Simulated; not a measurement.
**Ni_B (0) in a 54-atom cell of BP (F-43m)**

Aim: the structure, spin and electronic states of Ni_B in BP (F-43m) with charge 0. The model is a cell of 54 host atoms with 1 B taken out and 1 Ni put in.

Calculated with an electronic-structure code; plane-wave PAW DFT, r2SCAN; relaxation and single points of a defect supercell.

## (1) The starting structure

The cell holds 54 atoms: 26 B, 27 P and 1 Ni. Cell: a = 9.623 Å, b = 9.623 Å, c = 9.623 Å, α = 60.0°, β = 60.0°, γ = 60.0°. It derives from BP (space group F-43m). Nearest the centre at fractional (0.667, 0.333, 0.667): Ni47 at 0.00 Å, P22 at 1.96 Å, P40 at 1.96 Å, P24 at 1.96 Å, P28 at 1.96 Å, B41 at 3.21 Å, B35 at 3.21 Å, B29 at 3.21 Å.

Known beforehand: the electronic dielectric constant, 9.31, and the static one, 9.42, computed on the host (DFPT, PBEsol, on the r2SCAN cell), and a cell off the functional's own equilibrium shifts the ionic part.

The cell's shortest repeat is 9.6 Å.

The run is spin-polarised, with the moment locked to 3 μB.

## (2) Relaxing the atoms, r2SCAN

Each atom starts 0.05 Å or so off its site in a random direction: a symmetric start keeps its symmetry, and would miss off-centre moves and Jahn–Teller distortions. Forces are taken on a 2×2×2 shifted mesh. The moment is locked at 3 μB to get this spin state; other moments, where tried, are runs of their own.

The input, q0_M3.relax/input.yaml:

```yaml
crystal:
  lattice:
    - [0.0, 6.80455623, 6.80455623]
    - [6.80455623, 0.0, 6.80455623]
    - [6.80455623, 6.80455623, 0.0]
  atoms:
    - { symbol: B, position: [0.0, 0.0, 0.0] }
    - { symbol: P, position: [0.25, 0.25, 0.25] }
    - { symbol: B, position: [0.0, 0.0, 0.33333333] }
    - { symbol: P, position: [0.25, 0.25, 0.58333333] }
    - { symbol: B, position: [0.0, 0.0, 0.66666667] }
    - { symbol: P, position: [0.25, 0.25, 0.91666667] }
    - { symbol: B, position: [0.0, 0.33333333, 0.0] }
    - { symbol: P, position: [0.25, 0.58333333, 0.25] }
    - { symbol: B, position: [0.0, 0.33333333, 0.33333333] }
    - { symbol: P, position: [0.25, 0.58333333, 0.58333333] }
    - { symbol: B, position: [0.0, 0.33333333, 0.66666667] }
    - { symbol: P, position: [0.25, 0.58333333, 0.91666667] }
    - { symbol: B, position: [0.0, 0.66666667, 0.0] }
    - { symbol: P, position: [0.25, 0.91666667, 0.25] }
    - { symbol: B, position: [0.0, 0.66666667, 0.33333333] }
    - { symbol: P, position: [0.25, 0.91666667, 0.58333333] }
    - { symbol: B, position: [0.0, 0.66666667, 0.66666667] }
    - { symbol: P, position: [0.25, 0.91666667, 0.91666667] }
    - { symbol: B, position: [0.33333333, 0.0, 0.0] }
    - { symbol: P, position: [0.58333333, 0.25, 0.25] }
    - { symbol: B, position: [0.33333333, 0.0, 0.33333333] }
    - { symbol: P, position: [0.58333333, 0.25, 0.58333333] }
    - { symbol: B, position: [0.33333333, 0.0, 0.66666667] }
    - { symbol: P, position: [0.58333333, 0.25, 0.91666667] }
    - { symbol: B, position: [0.33333333, 0.33333333, 0.0] }
    - { symbol: P, position: [0.58333333, 0.58333333, 0.25] }
    - { symbol: B, position: [0.33333333, 0.33333333, 0.33333333] }
    - { symbol: P, position: [0.58333333, 0.58333333, 0.58333333] }
    - { symbol: B, position: [0.33333333, 0.33333333, 0.66666667] }
    - { symbol: P, position: [0.58333333, 0.58333333, 0.91666667] }
    - { symbol: B, position: [0.33333333, 0.66666667, 0.0] }
    - { symbol: P, position: [0.58333333, 0.91666667, 0.25] }
    - { symbol: B, position: [0.33333333, 0.66666667, 0.33333333] }
    - { symbol: P, position: [0.58333333, 0.91666667, 0.58333333] }
    - { symbol: B, position: [0.33333333, 0.66666667, 0.66666667] }
    - { symbol: P, position: [0.58333333, 0.91666667, 0.91666667] }
    - { symbol: B, position: [0.66666667, 0.0, 0.0] }
    - { symbol: P, position: [0.91666667, 0.25, 0.25] }
    - { symbol: B, position: [0.66666667, 0.0, 0.33333333] }
    - { symbol: P, position: [0.91666667, 0.25, 0.58333333] }
    - { symbol: B, position: [0.66666667, 0.0, 0.66666667] }
    - { symbol: P, position: [0.91666667, 0.25, 0.91666667] }
    - { symbol: B, position: [0.66666667, 0.33333333, 0.0] }
    - { symbol: P, position: [0.91666667, 0.58333333, 0.25] }
    - { symbol: B, position: [0.66666667, 0.33333333, 0.33333333] }
    - { symbol: P, position: [0.91666667, 0.58333333, 0.58333333] }
    - { symbol: Ni, position: [0.66666667, 0.33333333, 0.66666667], spin: 3.0 }
    - { symbol: P, position: [0.91666667, 0.58333333, 0.91666667] }
    - { symbol: B, position: [0.66666667, 0.66666667, 0.0] }
    - { symbol: P, position: [0.91666667, 0.91666667, 0.25] }
    - { symbol: B, position: [0.66666667, 0.66666667, 0.33333333] }
    - { symbol: P, position: [0.91666667, 0.91666667, 0.58333333] }
    - { symbol: B, position: [0.66666667, 0.66666667, 0.66666667] }
    - { symbol: P, position: [0.91666667, 0.91666667, 0.91666667] }
  host:
    repeats: [3, 3, 3]
    atoms:
      - { symbol: B, position: [0.0, 0.0, 0.0] }
      - { symbol: P, position: [0.75, 0.75, 0.75] }
basis:
  ecutwfc: 500
  xc_grid: 2
hamiltonian:
  xc: r2scan
  pseudopotentials: { kind: paw, paw: { folder: soft_1 } }
kpoints:
  mp_grid: { grid: [2, 2, 2], shift: [0.5, 0.5, 0.5] }
magnetization:
  spin_polarized: true
  initial_magnetization: 3
  spin_locking: { lock_magnetization: hard }
scf:
  occupations: { method: fixed }
  max_iter: 100
output:
  forces: true
  charged_corrections:
    epsilon: 9.31
    static_epsilon: 9.42
    defect_position: [0.666667, 0.333333, 0.666667]
relax:
  f_tol: 0.02
  max_steps: 80
  random_displacement: { amplitude: 0.05, seed: 7707 }
checkpoint:
  write: "../q0_M3.relax.run"
  compress: false
  write_wavefunctions: true
  write_every: 100000
```

Command:

```
dft run input.yaml --threads 4 --pin off --max-ram 7536MiB --backend cpu --events-out ev --progress --plain --runs-dir out
```

Numbers of over 12 decimals in the logs are rounded to 6 here.

The log of the run:

```text
[... repeated set-up lines and file paths are left out, and long positions are rounded to six places ...]
Warning: This run holds its total moment fixed (magnetization.spin_locking.lock_magnetization: hard) and mixes its density by anderson or broyden (scf.mixing.algorithm, typed or taken by auto). [...]
Engine: dft, aarch64-unknown-linux-gnu
Pseudopotentials: kind: paw
Pseudopotential: B, paw, valence charge 3, recommended cutoff 500 eV (meta_gga), soft_1/B.paw
Pseudopotential: P, paw, valence charge 5, recommended cutoff 500 eV (meta_gga), soft_1/P.paw
Pseudopotential: Ni, paw, valence charge 18, recommended cutoff 500 eV (meta_gga), soft_1/Ni.paw
Functional definition: r2SCAN
  parameter k0 = 0.174
  parameter k1 = 0.065
  parameter a1 = 4.9479
  exchange = r2scan_x(k0 = k0, k1 = k1, a1 = a1)
  correlation = r2scan_c
Crystal: 54 atoms, lattice volume = 630.129 Å³
Basis set: ecut = 500 eV, 16049 PW (Γ), exchange–correlation on 144×144×144 points (8 copies of the dense FFT grid, shifted against one another)
Bands: 171, of which v1, the nominal top of the filled ones, is band 116 counted from 1 (115 counted from 0)
Symmetry: 1 space group operations
k-points: 4 of 8 (time reversal used)
Non-local potential: B, projectors of the file, l = 0: 2, l = 1: 2, l = 2: 1
Non-local potential: P, projectors of the file, l = 0: 2, l = 1: 2, l = 2: 1
Non-local potential: Ni, projectors of the file, l = 0: 3, l = 1: 2, l = 2: 3, l = 3: 1
PAW form: soft (Blöchl's): semilocal exchange-correlation on the pseudo side does not see the compensation charge
PAW frozen core: B, regenerated for the run's functional (the file was generated under x = pbe(κ = 0.804, μ = 0.219515), c = pbe(β = 0.066725))
PAW frozen core: P, regenerated for the run's functional (the file was generated under x = pbe(κ = 0.804, μ = 0.219515), c = pbe(β = 0.066725))
PAW frozen core: Ni, regenerated for the run's functional (the file was generated under x = pbe(κ = 0.804, μ = 0.219515), c = pbe(β = 0.066725))
PAW one-centre angular grid: B, 302 points (default); XC on 223 of its mesh's 2233 points in the sphere
PAW one-centre angular grid: P, 302 points (default); XC on 160 Gauss nodes
PAW one-centre angular grid: Ni, 590 points (default); XC on 160 Gauss nodes
Initial density: superposition of atomic densities (chi_scale 0.1, normalization cell)
Starting moments: Σ|m| = 3 μB on 1 of 54 sites
Initial wavefunctions: pseudopotential atomic-orbital guess
Functional: x = r2scan, c = r2scan; τ floored in thin density (d = 2e-4 eV/Å³)
SCF iter   1: F=—  HF=-30442.104471 eV  |F-HF|=—  |Δ(HF+E_count)|=         —  Δρ=5.77e-2 (↑5.08e-2 ↓5.77e-2)  dr2=4.82e1  dr2_τ=1.51e0  dr2_m=6.68e0  M=3.000 μB ∫|m|=3.000 μB  β_m=1.20  ethr=3.10e-3  ⟨swp⟩=5.9  Hψ=4992  notcnv=0  defer=393
preconditioner: auto → Resta (q_TF=auto, 2.308 Å⁻¹)  ε∞=4.7  [insulator: Δε(μ)=0.137 eV  Ē_g=11.517 eV  n_scr=136 (ndim 8)  ℏωp=22.1 eV  f_vac=0.000  ε∞_Penn≈4.7]
spin=Collinear: Resta preconditioning applied to the charge; magnetization (m = ρ↑ − ρ↓) channel mixes plain (no charge-response kernel on spin).
SCF iter   2: F=—  HF=-30435.329528 eV  |F-HF|=—  |Δ(HF+E_count)|=    6.77e0  Δρ=3.10e-2 (↑2.96e-2 ↓3.10e-2)  dr2=2.18e1  dr2_τ=5.18e-2  dr2_m=2.64e-1  M=3.000 μB ∫|m|=3.056 μB  β_m=1.20  ethr=3.10e-3  ⟨swp⟩=2.5  Hψ=2287  notcnv=0  defer=402  κ⁻¹=1.0e0(r=1)
SCF iter   3: F=—  HF=-30434.652323 eV  |F-HF|=—  |Δ(HF+E_count)|=   6.77e-1  Δρ=2.16e-2 (↑1.84e-2 ↓2.16e-2)  dr2=7.98e0  dr2_τ=2.48e-2  dr2_m=4.77e-1  M=3.000 μB ∫|m|=3.062 μB  β_m=1.20  ethr=3.10e-3  ⟨swp⟩=2.5  Hψ=1933  notcnv=0  defer=414  κ⁻¹=3.6e-1(r=2)
SCF iter   4: F=—  HF=-30433.933481 eV  |F-HF|=—  |Δ(HF+E_count)|=   7.19e-1  Δρ=7.80e-3 (↑6.64e-3 ↓7.80e-3)  dr2=1.11e0  dr2_τ=3.94e-3  dr2_m=8.13e-3  M=3.000 μB ∫|m|=3.083 μB  β_m=1.20  ethr=3.10e-3  ⟨swp⟩=2.4  Hψ=1722  notcnv=0  defer=401  κ⁻¹=4.1e-2(r=3)
SCF iter   5: F=—  HF=-30433.995554 eV  |F-HF|=—  |Δ(HF+E_count)|=   6.21e-2  Δρ=4.94e-3 (↑3.95e-3 ↓4.94e-3)  dr2=5.06e-1  dr2_τ=1.18e-3  dr2_m=9.55e-3  M=3.000 μB ∫|m|=3.060 μB  β_m=1.20  ethr=4.79e-4  ⟨swp⟩=2.5  Hψ=2200  notcnv=0  defer=427  κ⁻¹=8.7e-3(r=4)
SCF iter   6: F=—  HF=-30434.013012 eV  |F-HF|=—  |Δ(HF+E_count)|=   1.75e-2  Δρ=1.52e-3 (↑1.48e-3 ↓1.52e-3)  dr2=4.66e-2  dr2_τ=2.66e-4  dr2_m=2.65e-4  M=3.000 μB ∫|m|=3.058 μB  β_m=1.20  ethr=2.19e-4  ⟨swp⟩=3.0  Hψ=1763  notcnv=0  defer=426  κ⁻¹=2.4e-3(r=5)
SCF iter   7: F=—  HF=-30434.022720 eV  |F-HF|=—  |Δ(HF+E_count)|=   9.71e-3  Δρ=7.29e-4 (↑7.24e-4 ↓7.29e-4)  dr2=7.24e-3  dr2_τ=1.96e-4  dr2_m=1.62e-5  M=3.000 μB ∫|m|=3.060 μB  β_m=1.20  ethr=2.02e-5  ⟨swp⟩=2.5  Hψ=2031  notcnv=0  defer=428  κ⁻¹=6.0e-5(r=6)
SCF iter   8: F=—  HF=-30434.026931 eV  |F-HF|=—  |Δ(HF+E_count)|=   4.21e-3  Δρ=2.82e-4 (↑2.82e-4 ↓2.68e-4)  dr2=8.76e-4  dr2_τ=2.25e-5  dr2_m=2.34e-5  M=3.000 μB ∫|m|=3.064 μB  β_m=1.20  ethr=3.13e-6  ⟨swp⟩=2.5  Hψ=2142  notcnv=0  defer=428  κ⁻¹=1.2e-5(r=7)
SCF iter   9: F=—  HF=-30434.027654 eV  |F-HF|=—  |Δ(HF+E_count)|=   7.23e-4  Δρ=1.18e-4 (↑1.05e-4 ↓1.18e-4)  dr2=3.04e-4  dr2_τ=2.08e-6  dr2_m=4.14e-6  M=3.000 μB ∫|m|=3.062 μB  β_m=1.20  ethr=3.79e-7  ⟨swp⟩=2.4  Hψ=1848  notcnv=0  defer=428  κ⁻¹=4.9e-6(r=8)
SCF iter  10: F=—  HF=-30434.027764 eV  |F-HF|=—  |Δ(HF+E_count)|=   1.10e-4  Δρ=4.84e-5 (↑2.35e-5 ↓4.84e-5)  dr2=2.64e-5  dr2_τ=2.68e-7  dr2_m=3.26e-6  M=3.000 μB ∫|m|=3.061 μB  β_m=1.20  ethr=1.31e-7  ⟨swp⟩=2.8  Hψ=2080  notcnv=0  defer=428  κ⁻¹=1.7e-6(r=8)
SCF iter  11: F=—  HF=-30434.027768 eV  |F-HF|=—  |Δ(HF+E_count)|=   3.89e-6  Δρ=2.39e-5 (↑1.22e-5 ↓2.39e-5)  dr2=6.79e-6  dr2_τ=1.36e-7  dr2_m=4.38e-7  M=3.000 μB ∫|m|=3.061 μB  β_m=1.20  ethr=4.33e-9  ⟨swp⟩=4.5  Hψ=3822  notcnv=0  κ⁻¹=2.4e-7(r=8)
SCF iter  12: F=-30434.027766 eV  HF=-30434.027767 eV  |F-HF|=7.83e-7  |Δ(HF+E_count)|=   9.37e-7  Δρ=1.17e-5 (↑6.97e-6 ↓1.17e-5)  dr2=1.82e-6  dr2_τ=4.15e-8  dr2_m=6.91e-8  M=3.000 μB ∫|m|=3.061 μB  ethr=2.94e-9  ⟨swp⟩=3.8  Hψ=3335  notcnv=0
SCF 1 converged in 12 iterations: F = -30434.027766 eV  dr2 = 1.82e-6
  greatest PAW one-centre occupation: 1.001 electrons in one spin orbital (limit 2), on the Ni atom at site 46 (counted from 0), in its partial waves of l = 1
relax step   1: F+E_penalty+E_count = -30434.02776579 eV  Δ(F+E_penalty+E_count) = +0.000e0 eV  max|allowed force component| = 3.856e0 eV/Å  Δτ_max = 0.0000 Å  (12 SCF iters, dr2 threshold 1.00e-5 eV, accepted)
[... the SCF cycles and remarks between the steps are left out from here to the last step ...]
relax step   2: F+E_penalty+E_count = -30436.05636897 eV  Δ(F+E_penalty+E_count) = -2.029e0 eV  max|allowed force component| = 1.107e0 eV/Å  Δτ_max = 0.1435 Å  (8 SCF iters, dr2 threshold 1.00e-4 eV, accepted)
relax step   3: F+E_penalty+E_count = -30436.48400223 eV  Δ(F+E_penalty+E_count) = -4.276e-1 eV  max|allowed force component| = 4.500e-2 eV/Å  Δτ_max = 0.0526 Å  (7 SCF iters, dr2 threshold 7.66e-5 eV, accepted)
relax step   4: F+E_penalty+E_count = -30436.48401177 eV  Δ(F+E_penalty+E_count) = -9.539e-6 eV  max|allowed force component| = 4.609e-2 eV/Å  Δτ_max = 0.0000 Å  (6 SCF iters, accepted)
SCF iter   1: F=—  HF=-30436.482593 eV  |F-HF|=—  |Δ(HF+E_count)|=         —  Δρ=5.21e-4 (↑5.20e-4 ↓5.21e-4)  dr2=3.20e-4  dr2_τ=5.71e-4  dr2_m=1.47e-3  M=3.000 μB ∫|m|=3.052 μB  β_m=1.20  ethr=2.45e-6  ⟨swp⟩=5.0  Hψ=2750  notcnv=0  defer=427
SCF iter   2: F=—  HF=-30436.484767 eV  |F-HF|=—  |Δ(HF+E_count)|=   2.17e-3  Δρ=1.50e-4 (↑1.50e-4 ↓1.30e-4)  dr2=1.42e-4  dr2_τ=2.29e-6  dr2_m=6.34e-5  M=3.000 μB ∫|m|=3.052 μB  β_m=1.20  ethr=1.38e-7  ⟨swp⟩=2.5  Hψ=2369  notcnv=0  defer=427  κ⁻¹=1.0e0(r=1)
SCF iter   3: F=—  HF=-30436.484794 eV  |F-HF|=—  |Δ(HF+E_count)|=   2.65e-5  Δρ=7.26e-5 (↑7.03e-5 ↓7.26e-5)  dr2=7.63e-5  dr2_τ=3.34e-7  dr2_m=4.73e-7  M=3.000 μB ∫|m|=3.052 μB  β_m=1.20  ethr=6.13e-8  ⟨swp⟩=2.0  Hψ=1102  notcnv=0  defer=426  κ⁻¹=1.3e-2(r=2)
SCF iter   4: F=—  HF=-30436.484578 eV  |F-HF|=—  |Δ(HF+E_count)|=   2.16e-4  Δρ=4.47e-5 (↑3.55e-5 ↓4.47e-5)  dr2=2.19e-5  dr2_τ=9.57e-8  dr2_m=1.02e-6  M=3.000 μB ∫|m|=3.052 μB  β_m=1.20  ethr=3.31e-8  ⟨swp⟩=2.5  Hψ=1984  notcnv=0  defer=425  κ⁻¹=8.7e-3(r=3)
SCF iter   5: F=—  HF=-30436.484580 eV  |F-HF|=—  |Δ(HF+E_count)|=   2.21e-6  Δρ=2.51e-5 (↑1.61e-5 ↓2.51e-5)  dr2=5.88e-6  dr2_τ=2.14e-8  dr2_m=4.15e-7  M=3.000 μB ∫|m|=3.052 μB  β_m=1.20  ethr=9.48e-9  ⟨swp⟩=2.0  Hψ=1902  notcnv=0  defer=425  κ⁻¹=2.9e-3(r=4)
SCF iter   6: F=—  HF=-30436.484581 eV  |F-HF|=—  |Δ(HF+E_count)|=   8.24e-7  Δρ=9.33e-6 (↑8.58e-6 ↓9.33e-6)  dr2=1.69e-6  dr2_τ=5.94e-9  dr2_m=1.23e-8  M=3.000 μB ∫|m|=3.052 μB  β_m=1.20  ethr=2.55e-9  ⟨swp⟩=2.0  Hψ=1899  notcnv=0  defer=425  κ⁻¹=1.7e-4(r=5)
SCF iter   7: F=—  HF=-30436.484581 eV  |F-HF|=—  |Δ(HF+E_count)|=   4.45e-7  Δρ=3.00e-6 (↑2.61e-6 ↓3.00e-6)  dr2=1.44e-7  dr2_τ=7.09e-10  dr2_m=2.40e-9  M=3.000 μB ∫|m|=3.052 μB  β_m=1.20  ethr=7.30e-10  ⟨swp⟩=2.0  Hψ=1902  notcnv=0  defer=425  κ⁻¹=1.6e-5(r=6)
SCF iter   8: F=-30436.484581 eV  HF=-30436.484581 eV  |F-HF|=1.37e-8  |Δ(HF+E_count)|=   2.89e-8  Δρ=1.50e-6 (↑1.48e-6 ↓1.50e-6)  dr2=3.95e-8  dr2_τ=2.57e-10  dr2_m=1.86e-10  M=3.000 μB ∫|m|=3.052 μB  ethr=4.33e-11  ⟨swp⟩=4.5  Hψ=3609  notcnv=0
SCF 5 converged in 8 iterations: F = -30436.484581 eV  dr2 = 3.95e-8
relax step   5: F+E_penalty+E_count = -30436.48458142 eV  Δ(F+E_penalty+E_count) = -5.697e-4 eV  max|allowed force component| = 1.855e-2 eV/Å  Δτ_max = 0.0047 Å  (8 SCF iters, accepted)
NSCF: frozen V_eff on 4 k-points
the band table was solved once a step of the walk had ended and its energy, with any forces and stress, was formed, with the checks that follow a solve (8159 applications of the Hamiltonian). They found nothing against the state; [...]
iter 1 solved again at ethr=1.71e-11 eV; its pass at ethr=3.10e-3 eV (dr2=3.96e-8 eV) is discarded
SCF iter   1: F=—  HF=-30436.484581 eV  |F-HF|=—  |Δ(HF+E_count)|=         —  Δρ=1.50e-6 (↑1.48e-6 ↓1.50e-6)  dr2=3.95e-8  dr2_τ=2.57e-10  dr2_m=1.86e-10  M=3.000 μB ∫|m|=3.052 μB  β_m=1.20  ethr=1.71e-11  ⟨swp⟩=1.0  Hψ=3808  notcnv=0
SCF iter   2: F=-30436.484581 eV  HF=-30436.484581 eV  |F-HF|=9.71e-9  |Δ(HF+E_count)|=   8.40e-9  Δρ=1.14e-6 (↑1.11e-6 ↓1.14e-6)  dr2=2.25e-8  dr2_τ=1.47e-10  dr2_m=1.92e-11  M=3.000 μB ∫|m|=3.052 μB  ethr=1.71e-11  ⟨swp⟩=3.0  Hψ=3081  notcnv=0
SCF 6 converged in 2 iterations: F = -30436.484581 eV  dr2 = 2.25e-8
NSCF: frozen V_eff on 4 k-points
the band table was solved once a step of the walk had ended and its energy, with any forces and stress, was formed, with the checks that follow a solve (5047 applications of the Hamiltonian). They found nothing against the state; [...]
SCF converged after 2 iterations
Stability not checked: this state was not tested for a lower state beside it, because the mixer in use, unlike msr1, does not test its closes by its own steps (another_mixer; see scf.mixing.algorithm and scf.lower_state_search)
Magnetization: 3.0000 μB (117.0000 up, 114.0000 down)
Absolute magnetization: 3.0530 μB (∫|ρ↑−ρ↓|, with the PAW one-centre terms)
Spin contamination: 0.0090 ħ² per cell (⟨S²⟩ above its minimum at these occupations)
Per-site moments (μB) at R_I (Å): [(0.000895093, 0.809410), (0.024081, 0.801716), (0.000756471, 0.809379), [... 51 left out ...]
Free energy (F): -30436.484581 eV
Harris-Foulkes:  -30436.484581 eV  (|F-HF|=9.71e-9)
Internal energy: -30436.484581 eV  (E = F + TS)
E sigma→0 (E₀):  -30436.484581 eV
Fermi energy:    9.834131 (↑ 9.968714, ↓ 8.905574) eV
--- Per-component energies (eV) ---
  E_band       = 70.550639
  E_kinetic    = 3563.952872
  E_local      = -7075.723468  (includes V_loc(G=0)·N_el)
  E_nonlocal   = 928.876909
  E_hartree    = 3241.513935
  E_xc         = -2822.671703
  E_vxc        = -3069.546539  (∫ρ·V_xc dr)
  E_paw        = -19021.990757  (= ΣΔE_a)
  E_vpaw       = -903.041373  (= ΣTr[D̂ρ^β])
  E_aug_tail   = 0.000494  (compensation charges beyond the density's cutoff)
  E_vtau       = 143.001740  (kinetic-family band-sum trace: ∫τ·v_τ [+ j·A + Jᵃ·Aᵃ] dr)
  E_ewald      = -9247.210559
  E_core_change = -3.232306  (= ΣΔE_core)
  E_smearing   = -0.000000  (= −TS)
  E_closure    = 0.000000  (closes the sum)
  Σ components = -30436.484581   (vs F -30436.484581, Δ=0.00e0)
--- Forces (eV/Å), atoms counted from 1 ---
  atom   1  B     -0.00060511    -0.00158547    -0.00113244
  atom   2  P     -0.00012337     0.00183870    -0.00186101
  [... 19 atoms left out ...]
  atom  22  P      0.00586558    -0.00163011     0.00388062
  [... 1 atom left out ...]
  atom  24  P      0.00028315    -0.00261291     0.00514514
  atom  25  B      0.00206461     0.00307986    -0.00039404
  [... 2 atoms left out ...]
  atom  28  P      0.00331840     0.00357351     0.00214696
  atom  29  B      0.00116192     0.00136083    -0.00032311
  [... 5 atoms left out ...]
  atom  35  B      0.00086549    -0.00126443     0.00358992
  [... 4 atoms left out ...]
  atom  40  P      0.00504140    -0.00076619    -0.00043264
  atom  41  B      0.00081490     0.00007773    -0.00019075
  [... 3 atoms left out ...]
  atom  45  B     -0.00100135     0.00069847     0.00016186
  [... 1 atom left out ...]
  atom  47  Ni    -0.01860755    -0.00152647    -0.00795746
  [... 7 atoms left out ...]
  max |Σ_I F_I| component: 3.07e-3 eV/Å
--- Band table (eV; the first three rows and the last of 8) ---
  k-point 0 ↑: bands = ["-98.8073", "-57.7003", "-57.6982", "-57.6968", [... 163 left out ...] "15.6841", "15.9959", "15.9962", "15.9979"]
  k-point 1 ↑: bands = ["-98.8073", "-57.7003", "-57.6982", "-57.6968", [... 163 left out ...] "15.7803", "15.9892", "16.0176", "16.0616"]
  [... further k-points left out ...]
--- Relaxed structure (5 steps of the walk, 5 accepted, 0 SCFs on fresh bases) ---
  F+E_penalty+E_count = -30436.48458142 eV   max|allowed force component| = 1.855e-2 eV/Å
  atoms:
    - { symbol: B, position: [-0.000354, 0.000367, 0.000262] }
    - { symbol: P, position: [0.249258, 0.250609, 0.249911] }
    [... 19 atoms left out ...]
    - { symbol: P, position: [0.576613, 0.244059, 0.577227] }
    [... 1 atom left out ...]
    - { symbol: P, position: [0.576998, 0.244477, 0.934572] }
    - { symbol: B, position: [0.330698, 0.333699, 0.002555] }
    [... 2 atoms left out ...]
    - { symbol: P, position: [0.576988, 0.601453, 0.577605] }
    - { symbol: B, position: [0.330480, 0.333748, 0.666878] }
    [... 5 atoms left out ...]
    - { symbol: B, position: [0.330690, 0.669418, 0.666850] }
    [... 4 atoms left out ...]
    - { symbol: P, position: [0.933801, 0.244528, 0.577666] }
    - { symbol: B, position: [0.666273, -0.002043, 0.666891] }
    [... 3 atoms left out ...]
    - { symbol: B, position: [0.666268, 0.333752, 0.331100] }
    [... 1 atom left out ...]
    - { symbol: Ni, position: [0.665668, 0.333434, 0.666505] }
    [... 7 atoms left out ...]
```

Wall time 6.4 min (4 threads of Arm Neoverse V1, shared host); peak memory 3.8 GiB.

[end of part 1 of 2]

[Logs are printed without paths, hosts, clocks, repeated set-up lines and the standing remarks that a program may print on its own settings, such as how far it seeks lower states.]

[Hosts, paths, dates, database ids (printed as entryN), source tags and the programs' standing remarks are cut or masked in the printed files.]

[A defect's name tells the site on which it was built; relaxed atoms can leave that site.]

[For some hosts the program warned that the k-mesh of the response run may be too coarse for force constants and the static dielectric constant; such warnings are not shown here.]
